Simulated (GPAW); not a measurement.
# Bands by layer and vacuum level of monolayer T-GeI2

Aim: the bands that angle-resolved photoemission would see on monolayer T-GeI2, and the vacuum level. Spin–orbit coupling is left out of the bands unless a step names it.

Method: DFT, PBEsol, PAW datasets of GPAW, plane waves, scalar-relativistic, in GPAW 26.7.0.

The database entry behind the starting cell has ideal inner coordinates that were not refined, so it need not match the best structure at ambient conditions.

## 1. Starting point

It takes space group P-3m1 (No. 164, trigonal). The conventional cell has a = 4.130 Å, b = 4.130 Å, c = 6.790 Å, α = 90.00°, β = 90.00°, γ = 120.00°. Nearest to I lie 3 Ge at 2.93 Å. Nearest to Ge lie 6 I at 2.93 Å. Farther neighbours and most contacts between anions are not listed.

Coordinates:

```cif
data_structure
_symmetry_space_group_name_H-M 'P 1'
_symmetry_Int_Tables_number 1
_cell_length_a 4.1300
_cell_length_b 4.1300
_cell_length_c 6.7900
_cell_angle_alpha 90.000
_cell_angle_beta 90.000
_cell_angle_gamma 120.000
_cell_volume 100.30
loop_
_atom_site_label
_atom_site_type_symbol
_atom_site_fract_x
_atom_site_fract_y
_atom_site_fract_z
_atom_site_occupancy
I1 I 0.66667 0.33333 0.75000 1
I2 I 0.33333 0.66667 0.25000 1
Ge3 Ge 0.00000 0.00000 0.00000 1
```

## 2. The crystal that the slab is cut from

The crystal itself, as given and without relaxation, is the reference for what the surface changes.

File run.py:

```python
import json
import numpy as np
from ase import Atoms
from ase.parallel import paropen
from gpaw import GPAW, PW, FermiDirac, Mixer, MixerDif, setup_paths

setup_paths.insert(0, '.')
atoms = Atoms(['I', 'I', 'Ge'],
              cell=[[4.13, 0.0, 0.0], [-2.065, 3.576685, 0.0], [0.0, 0.0, 6.79]],
              scaled_positions=[[0.666667, 0.333333, 0.75], [0.333333, 0.666667, 0.25], [0.0, 0.0, 0.0]],
              pbc=(True, True, True))
params = dict(mode=PW(420),
              xc='PBEsol',
              kpts={'size': (6, 6, 4), 'gamma': True},
              occupations=FermiDirac(0.02),
              nbands=-4,
              maxiter=200,
              txt='gs.txt')
atoms.calc = calc = GPAW(**params)
atoms.get_potential_energy()
ef = calc.get_fermi_level()
nk, ns = len(calc.get_ibz_k_points()), calc.get_number_of_spins()
out = dict(free=atoms.get_potential_energy(force_consistent=True), ef=ef, nel=calc.get_number_of_electrons(), cell=atoms.cell[:], frac=atoms.get_scaled_positions(wrap=False),
           eig=[[calc.get_eigenvalues(k, s) for k in range(nk)] for s in range(ns)], forces=atoms.get_forces(apply_constraint=False))
with paropen('out.json', 'w') as f:
    json.dump(out, f, default=lambda a: a.tolist())
```

Started as:

```sh
$ gpaw-setup -f PBEsol I > setup.log
$ gpaw-setup -f PBEsol Ge > setup.log
$ OMP_NUM_THREADS=1 mpirun -n 4 gpaw python run.py > run.log
```

Numbers of over 12 decimals in the logs are rounded to 6 here.

The log of the run:

```text
__  _  _
 | _ |_)|_||  |
 |__||  | ||/\| - 26.7.0

units:  Angstrom and eV
cores:  4
OpenMP: True

Versions:

Paths:

Git-hashes:

OMP_NUM_THREADS: 1

Environment variables:
  GPAW_CPUPY:          False
  GPAW_DEBUG:          False
  GPAW_MPI_BACKEND:    cgpaw
  GPAW_MPI_OPTIONS:    None
  GPAW_NO_C_EXTENSION: False
  GPAW_NO_GPU_MPI:     False
  GPAW_TRACE:          False
  GPAW_USE_GPUS:       False

Input parameters:
  mode=PW(ecut=420.0),
  kpts=MonkhorstPack(size=(6, 6, 4), gamma=True),
  maxiter=200,
  nbands=-4,
  occupations=Occupations(name='fermi-dirac', width=0.02, fixmagmom=False),
  xc=XC(name='PBEsol')

Diagonalizing LCAO Hamiltonian
Converting LCAO to pw mode

             I

         I

       Ge

Atoms  # Å, Bohr magnetons
|   | symbol |         x |        y |        z |    initial magnetic moments |
|---|--------|-----------|----------|----------|-----------------------------|
| 0 |      I |  2.065002 | 1.192227 | 5.092500 | ( 0.0000,  0.0000,  0.0000) |
| 1 |      I | -0.000002 | 2.384458 | 1.697500 | ( 0.0000,  0.0000,  0.0000) |
| 2 |     Ge |  0.000000 | 0.000000 | 0.000000 | ( 0.0000,  0.0000,  0.0000) |

Unit cell  # Å
| periodic |         x |        y |        z |  lengths |     angles |
|----------|-----------|----------|----------|----------|------------|
|      yes |  4.130000 | 0.000000 | 0.000000 | 4.130000 |  90.000000 |
|      yes | -2.065000 | 3.576685 | 0.000000 | 4.130000 |  90.000000 |
|      yes |  0.000000 | 0.000000 | 6.790000 | 6.790000 | 119.999999 |

Number of symmetries: 2
Symmetry operations  # r_c * U_cc + t_c -> r_c
|   | kind |            matrix            |
|---|------|------------------------------|
| 0 |  E   |  1, 0, 0,  0, 1, 0,  0, 0, 1 |
| 1 |  i   | -1, 0, 0,  0,-1, 0,  0, 0,-1 |

BZ-sampling:
  Number of BZ points: 144
  Number of IBZ points: 76

  Monkhorst-Pack size: [6, 6, 4]
  Monkhorst-Pack shift: [0.083333, 0.083333, 0.125]

K-points  # in reciprocal-cell coordinates
|     |                                coordinates |     weight |
|-----|--------------------------------------------|------------|
|   0 | (  0.00000000,   0.00000000,   0.00000000) | 0.00694444 |
|   1 | (  0.00000000,   0.00000000,   0.25000000) | 0.01388889 |
|   2 | (  0.00000000,   0.00000000,   0.50000000) | 0.00694444 |
|   3 | (  0.00000000,   0.16666667,  -0.25000000) | 0.01388889 |
|   4 | (  0.00000000,   0.16666667,   0.00000000) | 0.01388889 |
|   5 | (  0.00000000,   0.16666667,   0.25000000) | 0.01388889 |
|   6 | (  0.00000000,   0.16666667,   0.50000000) | 0.01388889 |
|   7 | (  0.00000000,   0.33333333,  -0.25000000) | 0.01388889 |
|   8 | (  0.00000000,   0.33333333,   0.00000000) | 0.01388889 |
|   9 | (  0.00000000,   0.33333333,   0.25000000) | 0.01388889 |
| ... |                                            |            |
|  75 | (  0.50000000,   0.50000000,   0.50000000) | 0.00694444 |

Plane wave coefficients: 1976
Cutoff: 420.0 eV

Spin-components: 1 (collinear spins)
Bands:           13
Projectors:      15
Spin-degeneracy: 2
Datatype:        complex128

  Storage: CPU
  Wave functions: 31_094_336 bytes (7_773_584 per core)
  Projectors: 52_621_184 bytes (13_155_296 per core)

Parallelization:
  kpt:    4
  domain: 1
  band:   1

Density:
  Valence electrons: 18.0
  Components: 1
  Grid points: [20 20 35]
  Charge: 0.0  # |e|

Potential:
  Grid points: [20 20 35]

species:
  I:
    name:    Iodine
    Z:       53.0
    valence: 7
    core:    46
    charge:  0.0  # [|e|]
    compensation charges:
      type: gauss
      rc: 0.37  # [Å]
      lmax: 2
    cutoffs:
      filter: 2.06  # [Å]
      core: 2.90  # [Å]
    projectors
    | kind |    occ | energy [eV] | rcut [Å] |
    |------|--------|-------------|----------|
    |   5s |  2.000 |     -17.423 |    1.164 |
    |   5p |  5.000 |      -7.100 |    1.164 |
    |    s |        |       9.788 |    1.164 |
    |    p |        |      20.112 |    1.164 |
    |    d |        |       0.000 |    1.164 |

    Using partial waves for I as LCAO basis

  Ge:
    name:    Germanium
    Z:       32.0
    valence: 4
    core:    28
    charge:  0.0  # [|e|]
    compensation charges:
      type: gauss
      rc: 0.32  # [Å]
      lmax: 2
    cutoffs:
      filter: 1.77  # [Å]
      core: 3.42  # [Å]
    projectors
    | kind |    occ | energy [eV] | rcut [Å] |
    |------|--------|-------------|----------|
    |   4s |  2.000 |     -11.738 |    1.005 |
    |   4p |  2.000 |      -3.898 |    1.005 |
    |    s |        |      15.473 |    1.005 |
    |    p |        |      23.314 |    1.005 |
    |    d |        |       0.000 |    1.005 |

    Using partial waves for Ge as LCAO basis

Reference energy: -443975.760505  # eV

eigensolver:
  PPCG
  Converge bands: occupied
  niter=2

density mixing:
  MSR1-Mixer
  Pratt-step length: 0.05
  Maximum mixing coefficient: 0.75
  Old densities: 10
  SVD Regularization: 0.005
  Good broyden scale: 1.0
  Trust region scale: 1.0
  Backstep threshold: 4.0
  History deletion threshold: 6.0
  Fourier metric: weight=20.0, sigma=0.015

occupation numbers:
  Fermi-Dirac:
    width: 0.0200  # eV

poisson solver:
  ecut: 3360.0  # eV

xc functional:
  name: PBEsol with 2 nearest neighbor stencil

Initialization done in: 1.849 s

convergence criteria:
- Maximum [total energy] change in last 3 cyles: 0.0005 eV / valence electron
- Maximum integral of absolute [dens]ity change: 0.0001 electrons / valence electron
- Maximum integral of absolute [eigenst]ate change: 4e-08 eV^2 / valence electron
maximum number of iterations: 200

SCF iterations
|iter     |     time |      energy | eigst |  dens |
|---------|----------|-------------|-------|-------|
|iter:   1|       0s |   -9.378519 | -0.76 |       |
|iter:   2|       1s |   -9.376382 | -2.79 | -1.46 |
|iter:   3|       2s |   -9.362118 | -3.36 | -1.49 |
|iter:   4|       3s |   -9.358220 | -3.65 | -1.88 |
|iter:   5|       3s |   -9.358234c| -4.88 | -2.51 |
|iter:   6|       4s |   -9.358269c| -5.71 | -2.89 |
|iter:   7|       5s |   -9.358272c| -6.94 | -3.58 |
|iter:   8|       6s |   -9.358272c| -8.00c| -4.25c|

Converged in 8 steps
SCF loop duration: 6.087 s (0.761 s/step)
Energy contributions relative to reference atoms: (reference = -443975.760505)

Energy contributions:
  Kinetic:          19.191010
  Coulomb:         -18.443876
  Zero:             -0.034588
  External:          0.000000
  Xc:              -10.070818
  Entropy:          -0.000000
  Spinorbit:         0.000000
  ----------------------------
  Free energy:      -9.358272
  Extrapolated:     -9.358272

dipole moment: (-6.803353, -11.783754, -22.370348)  # |e|*Ang

Fermi level: 5.112
Eigenvalues  # (at kpt = [0.000, 0.000, 0.000])
| band index |      eig [eV] | occ [0-2] |
|------------|---------------|-----------|
|          0 |        -9.544 |     2.000 |
|          1 |        -8.446 |     2.000 |
|          2 |        -3.207 |     2.000 |
|          3 |         2.512 |     2.000 |
|          4 |         2.512 |     2.000 |
|          5 |         2.657 |     2.000 |
|          6 |         2.657 |     2.000 |
|          7 |         2.664 |     2.000 |
|          8 |         2.701 |     2.000 |
|          9 |         5.950 |     0.000 |
|         10 |         6.562 |     0.000 |
|         11 |         6.562 |     0.000 |
|         12 |        10.238 |     0.000 |

Gap: 1.785 eV
Transition (v -> c):
  (s=0, k=18, n=8, [0.17, -0.17, -0.25]) -> (s=0, k=2, n=9, [0.00, 0.00, 0.50])
Direct/indirect transitions are different
Direct gap: 1.873 eV
Transition at: (s=0, k=2, n=8, [0.00, 0.00, 0.50])

Forces  # eV/Ang
|        x |        y |        z |
|----------|----------|----------|
| -0.00001 |  0.00001 | -0.30688 |  # I    0
|  0.00001 | -0.00001 |  0.30688 |  # I    1
|  0.00000 |  0.00000 |  0.00000 |  # Ge   2

Force computation time: 0.083  # s
```

Wall time 10 s (4 MPI ranks of Intel Xeon Platinum 8259CL at 2.50GHz (Skylake/Cascade Lake), shared host); 40 s of CPU time.

Numbers from this step:

```
free energy       : -9.358 eV
Fermi energy      : 5.112 eV
gap on the k-mesh : 1.785 eV
```

At this level the gap is 1.78 eV on the k-mesh of the self-consistent run, which can miss the band edges.

(Continued in part 2 of 3.)

[Logs are printed without paths, hosts, clocks, repeated set-up lines and the standing remarks that a program may print on its own settings, such as how far it seeks lower states.]

[Hosts, paths, dates, database ids (printed as entryN), source tags and the programs' standing remarks are cut or masked in the printed files.]

[Maps of the electrostatic potential energy from the unnamed code leave out the sawtooth potential of an applied field or a dipole correction, so their vacuum need not be flat; work functions include it.]
